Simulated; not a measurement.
# Angle-resolved view of trilayer T-TiS2, part 2 of 2

How far below the vacuum do the levels of trilayer T-TiS2 lie, and where along the normal do they sit?

DFT, PBEsol, plane-wave PAW, default files, scalar-relativistic.

So far. Step 2 (The crystal that the slab is cut from): At this lattice the functional leaves a pressure of -3.5 GPa, which narrows the bands against the functional's own equilibrium. At the Fermi level the DOS is 0.21 states/eV a cell, and on the broadened curves Ti 3d holds 53 % of the total there.

The database entry behind the starting cell is an old determination (1949), so it need not match the best structure at ambient conditions.

## (4) Bands by layer (continued)

The DOS has structure finer than the step of the table below, so its rows give means over 0.5 eV, whole bins alone (the curve runs from -15.8 to 2.52 eV). Peaks (eV: height): total -11.97: 17.4, -4.67: 9.94, -2.88: 19.8, 1.52: 18.9; S 3p -4.67: 7.74, -3.88: 5.45, -2.88: 12.6, -1.77: 6.88; Ti 3d -2.88: 6.54, 0.62: 7.27, 1.52: 15.9; S 3s -11.97: 15.4; Ti 4s -13.18: 0.681, -4.88: 0.400, 0.62: 0.0917, 1.82: 0.311.

* holds the states left over by the projection beside any projected weight of its own. The DOS by E, zero at the Fermi level; means over each step; values in states/eV/cell:

```
E (eV)    total     S 3p    Ti 3d    S 3s    Ti 4s   Ti 4p*
 -15.0        0        0        0       0        0        0
 -14.5   4.7e-4        0        0  2.6e-4   2.1e-4        0
 -14.0    0.363  0.00363   3.7e-4   0.209    0.148   6.4e-4
 -13.5     1.57   0.0355  0.00717   0.976    0.546  0.00579
 -13.0     2.53   0.0819   0.0409    1.78    0.610   0.0157
 -12.5     6.01    0.163    0.335    4.97    0.492   0.0376
 -12.0     12.8    0.198     1.00    11.3    0.231   0.0886
 -11.5    0.711  0.00897   0.0541   0.639  0.00283  0.00624
 -11.0        0        0        0       0        0        0
 -10.5        0        0        0       0        0        0
 -10.0        0        0        0       0        0        0
  -9.5        0        0        0       0        0        0
  -9.0        0        0        0       0        0        0
  -8.5        0        0        0       0        0        0
  -8.0        0        0        0       0        0        0
  -7.5        0        0        0       0        0        0
  -7.0        0        0        0       0        0        0
  -6.5        0        0        0       0        0        0
  -6.0  0.00730  0.00506  0.00125  7.5e-5   8.7e-4   4.7e-5
  -5.5     1.79     1.26    0.301  0.0304    0.179   0.0151
  -5.0     5.98     4.45    1.000   0.107    0.354   0.0736
  -4.5     6.62     5.09     1.03   0.141    0.256    0.101
  -4.0     6.79     4.96     1.22   0.242    0.240    0.119
  -3.5     5.78     4.08     1.22   0.193    0.186    0.112
  -3.0     13.6     8.99     4.10   0.178    0.130    0.217
  -2.5     9.73     6.61     2.63   0.242   0.0815    0.164
  -2.0     7.37     5.71     1.28   0.188   0.0467    0.143
  -1.5     7.51     6.05     1.15   0.124   0.0295    0.151
  -1.0     4.49     3.67    0.683  0.0535  0.00712   0.0751
  -0.5     1.74     1.41    0.287  0.0157  0.00282   0.0240
   0.0     1.78    0.725    0.965  0.0280   0.0146   0.0429
   0.5     7.04     1.15     5.53   0.105   0.0731    0.180
   1.0     5.87     1.11     4.58  0.0254   0.0312    0.121
   1.5     14.2     2.33     11.6  0.0444   0.0826    0.157
   2.0     7.68     1.39     6.05  0.0327    0.133   0.0756
```

This run's widths, added to any smearing of the DOS itself: Gaussian 0.2 eV, Lorentzian 0.2 eV plus 0.03 an eV of depth. The intensity by binding energy, zero at the Fermi level; values in % of the maximum within 13 eV:

```
binding energy (eV)  21.2 eV  60 eV  1486.7 eV  5950 eV
                 -1     1.11  0.922      0.449    0.191
                  0     6.82   5.65       2.24    0.661
                  1     34.8   24.9       11.6     3.17
                  2     55.6   43.3       19.4     6.30
                  3     87.7   84.4       27.1     8.02
                  4     48.1   40.4       18.0     7.09
                  5     37.0   26.8       14.0     5.29
                  6     3.85   3.06       1.78    0.892
                  7     1.21   1.17      0.939    0.662
                  8    0.651  0.859       1.00    0.856
                  9    0.416  0.924       1.48     1.39
                 10    0.291   1.51       2.97     2.91
                 11        -   4.96       10.6     10.5
                 12        -   45.2       98.4     98.4
                 13        -   13.1       34.2     34.7
                 14        -   3.19       8.68     8.89
                 15        -  0.958       2.26     2.27
```

Maxima picked by a test of local sharpness, so broad peaks and shoulders can be missing; peaks within 0.45 eV of a curve's cut are left out. Valence peaks, by row:

```
photon energy (eV)  binding energy (eV)  height (% of the maximum within 13 eV)  main shell  its share (%)
              21.2                  4.7                                   48.25        S 3p          81.85
              21.2                 3.95                                   48.39        S 3p          79.78
              21.2                 2.85                                     100        S 3p          69.21
              21.2                  1.7                                    57.4        S 3p          83.22
                60                12.05                                    45.6        S 3s           76.1
                60                  4.7                                   34.87       Ti 3d          55.11
                60                  3.9                                    40.9       Ti 3d          55.82
                60                  2.8                                     100       Ti 3d          70.54
              1487                12.05                                     100        S 3s          98.26
              1487                  4.7                                   17.88        S 3p          76.93
              1487                 3.95                                   18.13        S 3p          71.29
              1487                  2.8                                   30.48        S 3p          77.04
              1487                 1.75                                   19.84        S 3p          81.46
              5950                12.05                                     100        S 3s          98.77
              5950                  4.7                                    6.43        S 3p          44.63
              5950                 3.95                                   7.163        S 3s          47.65
              5950                  2.8                                   8.998        S 3p          54.13
```

From the Fermi level. The planar mean, electrostatic potential by z:

```
z (Å)  planar mean, electrostatic potential (eV)
    0                                       5.85
    1                                       5.85
    2                                       5.85
    3                                       5.85
    4                                       5.85
    5                                       5.85
    6                                       5.75
    7                                       3.39
    8                                      -6.53
    9                                      -8.18
   10                                      -6.60
   11                                      -4.89
   12                                       4.13
   13                                      -5.40
   14                                      -6.70
   15                                      -7.89
   16                                      -6.47
   17                                       3.44
   18                                      -2.04
   19                                      -6.72
   20                                      -9.15
   21                                      -6.74
   22                                      0.531
   23                                       5.64
   24                                       5.84
   25                                       5.85
   26                                       5.85
   27                                       5.85
   28                                       5.85
   29                                       5.85
```

Shapes are the site's partial DOS without matrix elements, which overweights lines from ligand s bands. The intensity by emission energy less the core level's binding energy, zero at the Fermi level; read off at these points; values in % of the unpolarised maximum:

```
emission energy less the core level's binding energy (eV)  S K-beta  S K-beta, E along x  S K-beta, E along y  S K-beta, E along z  S L2,3  Ti L-alpha
                                                   -15.50     0.360                0.348                0.348                0.385    1.09       0.259
                                                   -15.00     0.420                0.401                0.401                0.457    1.64       0.339
                                                   -14.50     0.518                0.486                0.486                0.582    2.97       0.478
                                                   -14.00     0.710                0.648                0.648                0.835    7.39       0.767
                                                   -13.50      1.07                0.951                0.951                 1.30    17.1        1.51
                                                   -13.00      1.57                 1.38                 1.38                 1.94    33.1        3.72
                                                   -12.50      2.04                 1.73                 1.73                 2.67    69.4        9.88
                                                   -12.00      2.04                 1.62                 1.62                 2.87    98.0        14.8
                                                   -11.50      1.45                 1.19                 1.19                 1.97    38.2        6.95
                                                   -11.00      1.09                0.991                0.991                 1.30    9.00        2.17
                                                   -10.50      1.04                1.000                1.000                 1.12    3.81        1.07
                                                   -10.00      1.12                 1.10                 1.10                 1.15    2.16       0.735
                                                    -9.50      1.27                 1.26                 1.26                 1.27    1.40       0.610
                                                    -9.00      1.49                 1.50                 1.50                 1.47   0.989       0.579
                                                    -8.50      1.81                 1.83                 1.83                 1.76   0.740       0.606
                                                    -8.00      2.27                 2.31                 2.31                 2.20   0.578       0.687
                                                    -7.50      2.99                 3.05                 3.05                 2.87   0.469       0.841
                                                    -7.00      4.19                 4.28                 4.28                 3.99   0.395        1.12
                                                    -6.50      6.52                 6.70                 6.70                 6.18   0.352        1.71
                                                    -6.00      12.4                 12.8                 12.8                 11.7   0.372        3.62
                                                    -5.50      28.2                 29.1                 29.1                 26.6   0.785        11.8
                                                    -5.00      52.4                 53.4                 53.4                 50.5    1.69        25.9
                                                    -4.50      65.2                 68.2                 68.2                 59.3    2.32        31.3
                                                    -4.00      68.3                 72.5                 72.5                 59.9    3.27        35.4
                                                    -3.50      75.6                 78.3                 78.3                 70.2    2.99        47.2
                                                    -3.00      96.3                 99.7                 99.7                 89.6    2.88        92.0
                                                    -2.88      99.3                  102                  102                 93.0    3.12        99.1
                                                    -2.78      99.9                  102                  102                 94.7    3.30        99.2
                                                    -2.68      98.8                  101                  101                 95.1    3.43        94.1
                                                    -2.50      94.1                 94.4                 94.4                 93.5    3.48        77.4
                                                    -2.00      83.0                 81.1                 81.1                 86.8    2.87        43.7
                                                    -1.50      74.5                 70.6                 70.6                 82.3    1.93        33.3
                                                    -1.00      53.6                 47.0                 47.0                 66.7   0.959        21.9
                                                    -0.50      30.7                 26.0                 26.0                 39.9   0.397        11.7
                                                     0.00      15.2                 12.5                 12.5                 20.2   0.181        5.65
                                                     0.50      7.17                 6.23                 6.23                 8.92  0.0908        1.78
                                                     1.00      4.28                 3.91                 3.91                 5.00  0.0753       0.983
```

Broadened DOS, unweighted empty DOS against E, zero at the Fermi level; read off at these points:

E (eV), broadened DOS, unweighted empty DOS (states/eV/cell) and a bar:
```
    -0.93        0.0 
    -0.82        0.0 
    -0.72        0.0 
    -0.62        0.0 
    -0.53        0.0 
    -0.42        0.0 
    -0.33        0.1 
    -0.23        0.3 #
    -0.12        0.7 #
    -0.03        1.2 ###
     0.07        2.1 ####
     0.17        3.1 ######
     0.28        4.2 #########
     0.38        5.4 ###########
     0.47        6.4 #############
     0.57        7.2 ###############
     0.68        7.5 ################
     0.78        7.3 ###############
     0.88        6.9 ###############
     0.97        6.6 ##############
     1.07        6.6 ##############
     1.18        7.4 ################
     1.27        9.0 ###################
     1.38       11.1 #######################
     1.48       13.0 ###########################
     1.57       14.2 ##############################
     1.68       14.3 ##############################
     1.77       13.2 ############################
     1.88       11.1 #######################
```

Recipe: projected DOS times atomic cross section and asymmetry factor (linear light, 10° from the polarisation), occupied states only, Fermi edge at 77 K, a Lorentzian width of 0.2 eV growing by 0.03 eV per eV of binding energy, and a resolution of 0.2 eV. Each atom is damped by exp[−depth/(λ cos θ)], θ = 30° from the normal, λ from the universal curve. Curves are cut 10 eV under the photon energy, above any shell that the free atom's threshold puts out of reach, or at the lower edge of the window: 10.9 eV at 21.2 eV, 15.8 eV at 60 eV, 15.8 eV at 1486.7 eV and 15.8 eV at 5950 eV. A star in tables and legends marks shells that hold the states left over by the projection (1.0 % of the filled ones), a stand-in for orbitals that the files don't project on. Matrix elements of the solid and inelastic losses aren't modelled, nor non-dipole terms, which matter above 3 keV.

Share of each shell in the spectrum's area (%), by photon energy:

```
shell  21.2 eV  60 eV  1486.7 eV  5950 eV
 S 3s      0.0   18.9       64.8     87.1
 S 3p     78.2   29.9       29.8      8.3
Ti 4s      0.2    0.7        2.5      4.3
Ti 3d     21.6   50.6        2.7      0.3
```

Cross sections used, in Mb an electron:

```
shell  21.2 eV  60 eV  1486.7 eV  5950 eV
 S 3s        -   0.19     9.8e-4   3.4e-5
 S 3p      1.1   0.18     2.5e-4   2.5e-6
Ti 4s    0.081  0.043     2.3e-4   1.0e-5
Ti 3d      2.5    1.2     9.2e-5   3.0e-7
```

Regions along c: top from 19.2 to 25.3 Å, middle from 12.5 to 16.7 Å.

States with weight above 0.08 nearest the zero at K of the zone, within the window kept, -5.6 to 1.7 eV (levels that the program groups as degenerate share a row):

```
E (eV)  weight, total  weight, top  weight, middle
 -2.65           2.00         0.37            0.75
 -2.63           1.00         0.27            0.05
 -2.37           2.00         0.65            0.15
 -2.29           1.00         0.12            0.45
 -2.15           2.00         0.38            0.74
  1.05           1.00         0.15            0.66
  1.08           1.00         0.44            0.00
  1.09           1.00         0.30            0.34
  1.49           2.00         0.42            0.99
  1.63           2.00         0.83            0.12
```

States with weight above 0.08 nearest the zero at Γ of the zone, within the window kept, -5.6 to 1.7 eV (levels that the program groups as degenerate share a row):

```
E (eV)  weight, total  weight, top  weight, middle
 -1.12           1.00         0.28            0.12
 -0.22           2.00         0.18            1.25
 -0.08           1.00         0.20            0.35
 -0.04           2.00         0.54            0.01
  0.05           2.00         0.37            0.61
  0.41           2.00         0.31            1.30
  0.43           2.00         0.89            0.01
  0.44           2.00         0.58            0.68
  1.05           1.00         0.26            0.32
  1.39           1.00         0.31            0.07
```

States with weight above 0.08 nearest the zero at M of the zone, within the window kept, -5.6 to 1.7 eV (levels that the program groups as degenerate share a row):

```
E (eV)  weight, total  weight, top  weight, middle
 -1.75           1.00         0.16            0.53
 -1.48           1.00         0.30            0.02
 -1.31           1.00         0.17            0.40
 -1.22           1.00         0.18            0.37
  0.00           1.00         0.24            0.40
  0.14           1.00         0.36            0.03
  0.20           1.00         0.15            0.48
  1.49           1.00         0.14            0.72
  1.50           1.00         0.48            0.00
  1.50           1.00         0.35            0.28
```

The largest force component on a free atom is 0.113 eV/Å. The relaxation held a dispersion term that this run leaves out, so the two needn't agree; the term doesn't enter the levels. At the Fermi level the DOS is 1.37 states/eV a cell, and on the broadened curves S 3p holds 48 % of the total there.

## (5) Summary of results

| Quantity | Value |
| --- | --- |
| work function | 5.85 eV |
| Ti 3d centre of the filled part above −10 eV, from the plotted curve, middle | -2.96 eV |

**Reading.** The Fermi level of trilayer T-TiS2 lies 5.85 eV below the vacuum. At 21.2 eV the valence spectrum has its highest listed peaks within 10.5 eV at 1.7 eV (S 3p), 2.9 eV (S 3p), 4.0 eV (S 3p) and 4.7 eV (S 3p). At 1486.7 eV the valence spectrum has its highest listed peaks within 13 eV at 2.8 eV (S 3p) and 12.1 eV (S 3s). The shell named is the one with most of the intensity, cross sections included, not always the one with most states there. In the main run, from 1486.7 eV towards hard X-rays the S 3s share grows by 22 points, as its cross section falls more slowly with photon energy than those of the shells it gains on. The run has no spin polarisation and ends without a clear gap; magnetic or distorted states weren't searched for. The in-plane lattice is the parent's, not this functional's own. Small or evenly spaced maxima in the DOS and spectra can be ripples of the k-mesh.

Measured cost of the runs behind these results (TiS2, cutoff 420 eV), all on 2 threads of Arm Neoverse V1, shared host:

| run | level | atoms | k-mesh | dense mesh | wall time |
| --- | --- | --- | --- | --- | --- |
| SCF, fields at the nuclei and DOS | PBEsol | 3 | 12×12×6 | 12×12×8 | 7.6 s |
| relaxation of atoms | PBEsol+D3(BJ) | 9 | 6×6×1 | – | 15 s |
| SCF, states at listed k-points, fields at the nuclei and DOS | PBEsol | 9 | 12×12×1 | – | 28 s |

[Logs are printed without paths, hosts, clocks, repeated set-up lines and the standing remarks that a program may print on its own settings, such as how far it seeks lower states.]

[Hosts, paths, dates, database ids (printed as entryN), source tags and the programs' standing remarks are cut or masked in the printed files.]

[Maps of the electrostatic potential energy from the program leave out the sawtooth potential of an applied field or a dipole correction, so their vacuum need not be flat; work functions include it.]
